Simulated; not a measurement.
## Li5SbO5 (C2/m): V_Li (site 1), q = 0

How does the lattice of Li5SbO5 (C2/m) respond to V_Li (site 1) at charge 0, and which states lie at the filling edge? The model is a cell of 88 host atoms with 1 Li taken out.

Program: an electronic-structure code. Level of theory: plane-wave PAW DFT, PBEsol and r2SCAN; relaxation and single points of a defect supercell. Results are calculated unless marked as measured.

Most raw output is cut from this account.

## (1) The structure

The cell holds 87 atoms: 39 Li, 8 Sb and 40 O. Its edges and angles: a = 10.478 Å, b = 10.478 Å, c = 11.601 Å, α = 107.4°, β = 107.4°, γ = 45.2°. It derives from Li5SbO5 (space group C2/m). Nearest the centre at fractional (0.656, 0.656, 0.570): O73 at 2.00 Å, O66 at 2.05 Å, O44 at 2.05 Å, O86 at 2.07 Å, O84 at 2.22 Å, Li25 at 2.62 Å, Li47 at 2.62 Å, Li60 at 2.67 Å.

As a file:

The host's dielectric constants go in as inputs: (3.28, 3.42, 3.24) for the electrons alone, principal values (10.17, 11.71, 14.19) with the ions, from a response run on this crystal (DFPT, PBEsol) at that run's own cell.

The cell's shortest repeat is 8.1 Å.

The total moment is held at 1 μB.

## (2) Relaxing the atoms, PBEsol

Random displacements of about 0.05 Å break the site symmetry at the start, so that the relaxation can reach a distorted minimum if there is one. Forces are taken at one point at (¼, ¼, ¼). The electron count is odd, so at least one spin is unpaired; this run locks the moment at 1 μB.

Contents of q0_M1.relax/input.yaml:

```yaml
crystal:
  lattice:
    - [4.83626049, -2.01428815, -0.002135]
    - [4.83626049, 2.01428815, -0.002135]
    - [-1.88092547, 0.0, 5.48682516]
  atoms:
    - { symbol: Li, position: [0.28832333, 0.28832333, 0.65709259] }
    - { symbol: Li, position: [0.0, 0.0, 0.5] }
    - { symbol: Li, position: [0.6885477, 0.6885477, 0.86002782] }
    - { symbol: Li, position: [0.3114523, 0.3114523, 0.13997218] }
    - { symbol: Li, position: [0.71167667, 0.71167667, 0.34290741] }
    - { symbol: Sb, position: [0.0, 0.0, 0.0] }
    - { symbol: O, position: [0.14502679, 0.14502679, 0.82576217] }
    - { symbol: O, position: [0.5, 0.5, 0.0] }
    - { symbol: O, position: [0.84208943, 0.84208943, 0.68146151] }
    - { symbol: O, position: [0.15791057, 0.15791057, 0.31853849] }
    - { symbol: O, position: [0.85497321, 0.85497321, 0.17423783] }
  supercell: [2, 2, 2]
  defects: [{ vacancy: 80 }]
basis:
  ecutwfc: 420
  xc_grid: 2
hamiltonian:
  xc: pbesol
kpoints:
  mp_grid: { grid: [1, 1, 1], shift: [0.25, 0.25, 0.25] }
magnetization:
  spin_polarized: true
  initial_magnetization: 1
  spin_locking: { lock_magnetization: hard }
scf:
  occupations: { method: fixed }
  max_iter: 80
output:
  forces: true
  charged_corrections:
    epsilon: [3.28, 3.42, 3.24]
    static_epsilon: [[14.06, 0.0, 0.71], [0.0, 11.71, 0.0], [0.71, 0.0, 10.3]]
relax:
  f_tol: 0.02
  max_steps: 80
  random_displacement: { amplitude: 0.05, seed: 3416 }
checkpoint:
  write: "../q0_M1.relax.run"
  compress: false
  write_wavefunctions: true
  write_every: 100000
```

On the command line:

```console
> dft run input.yaml --threads 4 --pin off --max-ram 7536MiB --backend cpu --events-out ev --progress --plain --runs-dir out
```

Elapsed: 12 min, on 4 threads of Arm Neoverse V1, shared host; peak memory 3.2 GiB.

The steps of the relaxation:

```csv
step,energy less that of the first step (eV),largest force component (eV/Å)
1,0.0000,2.9233
2,-1.2196,0.7321
3,-1.4901,0.1902
4,-1.5620,0.0997
5,-1.5655,0.0372
6,-1.5662,0.0122
7,-1.5665,0.0174
8,-1.5668,0.0227
9,-1.5670,0.0168
10,-1.5670,0.0168
11,-1.5673,0.0122
12,-1.5677,0.0242
13,-1.5684,0.0655
14,-1.5693,0.0482
15,-1.5743,0.0524
16,-1.5742,0.0320
17,-1.5743,0.0524
18,-1.5742,0.0320
19,-1.5755,0.0085
```

Relaxation steps 16, 18 were tried and not accepted.

The atoms that moved most (Å, from the sites as typed, ahead of the random displacement, the mean shift of all atoms taken out):

| atom | dx | dy | dz | length |
| --- | --- | --- | --- | --- |
| O84 | 0.190 | 0.001 | 0.055 | 0.198 |
| O19 | 0.092 | 0.004 | -0.163 | 0.187 |
| O41 | 0.035 | -0.004 | 0.165 | 0.169 |
| O63 | -0.033 | 0.004 | -0.165 | 0.168 |
| O44 | 0.025 | 0.162 | 0.013 | 0.165 |
| O66 | 0.030 | -0.153 | 0.008 | 0.156 |
| O52 | 0.007 | 0.001 | 0.154 | 0.154 |
| O30 | -0.023 | -0.002 | -0.151 | 0.153 |

The largest force component ends at 0.0085 eV/Å, within the tolerance of 0.02 eV/Å. The energy fell by 1.58 eV, counted from the randomly displaced start.

Neighbours of the ideal centre at the end:

```csv
atom,distance (Å)
O73,2.108
O86,2.187
O66,2.214
O44,2.215
O84,2.387
Li25,2.532
Li47,2.547
Li38,2.564
Li60,2.599
```

## (3) Single point

The relaxed structure is kept and the sampling changed to a 2×2×2 shifted mesh. This run also reports how far each state near the gap is spread, and the spin density at the nuclei.

The sampling is now a 2×2×2 shifted mesh.

Contents of q0_M1.point/input.yaml:

```yaml
crystal:
  checkpoint: "../q0_M1.relax.run"
  host: checkpoint
basis:
  ecutwfc: 420
  xc_grid: 2
hamiltonian:
  xc: pbesol
kpoints:
  mp_grid: { grid: [2, 2, 2], shift: [0.5, 0.5, 0.5] }
magnetization:
  spin_polarized: true
  initial_magnetization: 1
  spin_locking: { lock_magnetization: hard }
scf:
  occupations: { method: fermi_dirac, width: 0.01 }
  max_iter: 80
output:
  forces: true
  eigenvalues: true
  charged_corrections:
    epsilon: [3.28, 3.42, 3.24]
    static_epsilon: [[14.06, 0.0, 0.71], [0.0, 11.71, 0.0], [0.71, 0.0, 10.3]]
    defect_position: [0.655726, 0.655726, 0.569986]
  eigenstates: { localisation: true }
  populations: true
  efg: {}
checkpoint:
  read: "../q0_M1.relax.run"
  write: "../q0_M1.point.run"
  compress: false
  write_wavefunctions: false
  write_every: 100000
```

Elapsed: 5.8 min, on 4 threads; peak memory 5.6 GiB; 23 min of CPU time.

Under PBEsol at a 2×2×2 shifted mesh the largest force component on this structure is 0.09 eV/Å.

From eigenstates.tsv, first k-point; energies on the run's zero. The participation number counts the atoms that a state is spread over, of 87; bands count from 0.

```csv
spin,band,energy (eV),occupation,participation,largest share on,share
down,232,4.698,1.00,16.4,O74,0.13
down,233,4.707,1.00,18.8,O30,0.10
down,234,4.749,1.00,13.0,O63,0.13
down,235,4.766,0.99,14.5,O84,0.13
down,236,4.782,0.94,32.3,O86,0.07
down,237,4.787,0.91,28.0,O41,0.07
down,238,4.914,0.00,14.3,O19,0.13
down,239,8.445,0.00,58.2,Sb6,0.04
down,240,8.812,0.00,45.1,Sb82,0.05
down,241,8.847,0.00,40.3,Sb6,0.06
down,242,9.121,0.00,40.5,Sb39,0.06
up,233,4.681,1.00,21.1,O63,0.08
up,234,4.702,1.00,26.3,O74,0.06
up,235,4.709,1.00,27.0,O21,0.06
up,236,4.732,1.00,38.9,O65,0.04
up,237,4.757,1.00,23.6,O19,0.09
up,238,4.762,1.00,25.0,O41,0.08
up,239,8.432,0.00,58.9,Sb6,0.04
up,240,8.794,0.00,48.1,Sb82,0.05
up,241,8.833,0.00,42.7,Sb6,0.06
up,242,9.101,0.00,41.7,Sb39,0.05
up,243,9.971,0.00,26.1,Li13,0.09
```

Valence electrons by atom (Löwdin), nearest atoms first, with the excess over far atoms of the same element, which can also hold differences between inequivalent host sites (the log counts sites from 0):

```csv
atom,distance from the centre (Å),electrons,excess
O73,2.11,7.024,-0.023
O86,2.19,6.996,-0.051
O66,2.21,7.040,-0.007
O44,2.22,7.047,0.000
O84,2.39,6.926,-0.121
Li25,2.53,2.262,0.004
Li47,2.55,2.262,0.003
Li38,2.56,2.257,-0.002
```

The largest moments in the atoms' spheres: O86 0.10, O19 0.09, O9 0.08, O73 0.06, O84 0.06, O29 0.05 μB.

Isotropic hyperfine couplings from the contact spin densities (Fermi contact term with core polarisation, no dipolar part), the largest:

```csv
atom,isotope,distance from the centre (Å),contact spin density (e/Å³),A (MHz)
Sb82,121Sb,2.84,-0.478,-76.3
Sb39,121Sb,2.98,-0.287,-45.9
Sb61,121Sb,2.98,-0.265,-42.3
Sb72,121Sb,6.32,-0.205,-32.7
Sb17,121Sb,4.93,-0.122,-19.5
Sb50,121Sb,5.13,-0.0660,-10.5
Sb28,121Sb,5.14,-0.0568,-9.1
Sb6,121Sb,6.91,-0.0367,-5.8
O86,17O,2.19,0.0326,-2.9
O19,17O,4.67,0.0318,-2.9
```

## (4) Levels and charges at this geometry, r2SCAN

r2SCAN on the same structure is run to see how far the result rests on the functional, though not on the errors that semilocal functionals share; the sampling changes too, to one point at (¼, ¼, ¼), so differences hold both changes. This run also reports how far each state near the gap is spread, and the spin density at the nuclei.

The sampling is now one point at (¼, ¼, ¼).

q0_M1.r2scan/input.yaml, as its differences from q0_M1.point/input.yaml of step 3:

```diff
@@ -4,8 +4,8 @@
 basis:
-  ecutwfc: 420
+  ecutwfc: 500
   xc_grid: 2
 hamiltonian:
-  xc: pbesol
+  xc: r2scan
 kpoints:
-  mp_grid: { grid: [2, 2, 2], shift: [0.5, 0.5, 0.5] }
+  mp_grid: { grid: [1, 1, 1], shift: [0.25, 0.25, 0.25] }
 magnetization:
@@ -28,4 +28,3 @@
 checkpoint:
-  read: "../q0_M1.relax.run"
-  write: "../q0_M1.point.run"
+  write: "../q0_M1.r2scan.run"
   compress: false
```

It took 3 min on 4 threads; peak memory 4 GiB.

Under r2SCAN at one point at (¼, ¼, ¼) the largest force component on this structure is 0.23 eV/Å, so it isn't at rest in these settings.

Under r2SCAN at one point at (¼, ¼, ¼), the highest filled state is spin down, spread over 31 of 87 atoms, and the lowest empty one, 0.12 eV above it, is spin down, spread over 16 of 87 atoms.

The largest moments in the atoms' spheres: O86 0.12, O19 0.11, O9 0.10, O29 0.08, O51 0.07, O84 0.07 μB.

Isotropic hyperfine couplings from the contact spin densities (Fermi contact term with core polarisation, no dipolar part), the largest:

```csv
atom,isotope,distance from the centre (Å),contact spin density (e/Å³),A (MHz)
Sb82,121Sb,2.84,-0.537,-85.6
Sb39,121Sb,2.98,-0.324,-51.7
Sb61,121Sb,2.98,-0.294,-46.9
Sb72,121Sb,6.32,-0.279,-44.5
Sb17,121Sb,4.93,-0.0885,-14.1
```

From the caveats of place-levels on the PBEsol run of this state at a 2×2×2 shifted mesh, each cut to its opening words:

- charge 0 (1 μB): its displacements don't fall off away from the defect: farther atoms stand 0.065 Å off the host's places

## (5) Outcome

| Property | Result |
| --- | --- |
| charge | 0 |
| total moment | 1.00 μB, locked in the input |
| energy gained in the first finished relaxation of this state as set up | 1.58 eV, from the randomly displaced start |
| largest displacement from the ideal sites (PBEsol) | 0.20 Å |
| atoms nearest to the centre (PBEsol) | O 2.11, O 2.19, O 2.21, O 2.22, O 2.39, Li 2.53, Li 2.55, Li 2.56 Å |
| states at the filling edge (PBEsol, 2×2×2 shifted mesh) | filled in part |
| largest moment in an atom's sphere (PBEsol, 2×2×2 shifted mesh) | 0.10 μB on O86; 1 other comes within a tenth of that |
| highest filled state at the first k-point (r2SCAN, one point at (¼, ¼, ¼)) | spin down, spread over 31 of 87 atoms |
| lowest empty state at the first k-point (r2SCAN, one point at (¼, ¼, ¼)) | 0.12 eV above it, spin down, spread over 16 of 87 atoms |
| largest moment in an atom's sphere (r2SCAN, one point at (¼, ¼, ¼)) | 0.12 μB on O86 |

At charge 0 the cell relaxes by 1.58 eV from its start (a figure that depends in part on that start) in its first finished relaxation; after the last one (PBEsol) atoms stand up to 0.20 Å from the ideal sites; at the first k-point (r2SCAN, one point at (¼, ¼, ¼)) the highest filled state is spread over 31 of 87 atoms and the lowest empty one lies 0.12 eV above it. place-levels (PBEsol) holds charge 0 at 1 μB, and puts (+1/0) at 0.00 eV (with band filling) and (0/−1) at 0.13 eV above the valence top, with a gap of 3.13 eV. The energy fell by 1.575 eV from the randomly displaced start; against the sites as typed, O84 ends farthest off, by 0.20 Å, once the mean shift is taken out. Under PBEsol at a 2×2×2 shifted mesh, some levels at the filling edge are filled in part, under a smearing of 0.01 eV. Limits (PBEsol results): the images are only 8.1 Å apart; PBEsol makes the gap too small and tends to spread out bound carriers; spin–orbit coupling, which can matter with heavy atoms, is left out.

[Logs are printed without paths, hosts, clocks, repeated set-up lines and the standing remarks that a program may print on its own settings, such as how far it seeks lower states.]

[Hosts, paths, dates, database ids (printed as entryN), source tags and the programs' standing remarks are cut or masked in the printed files.]

[A defect's name tells the site on which it was built; relaxed atoms can leave that site.]

[For some hosts the program warned that the k-mesh of the response run may be too coarse for force constants and the static dielectric constant; such warnings are not shown here.]
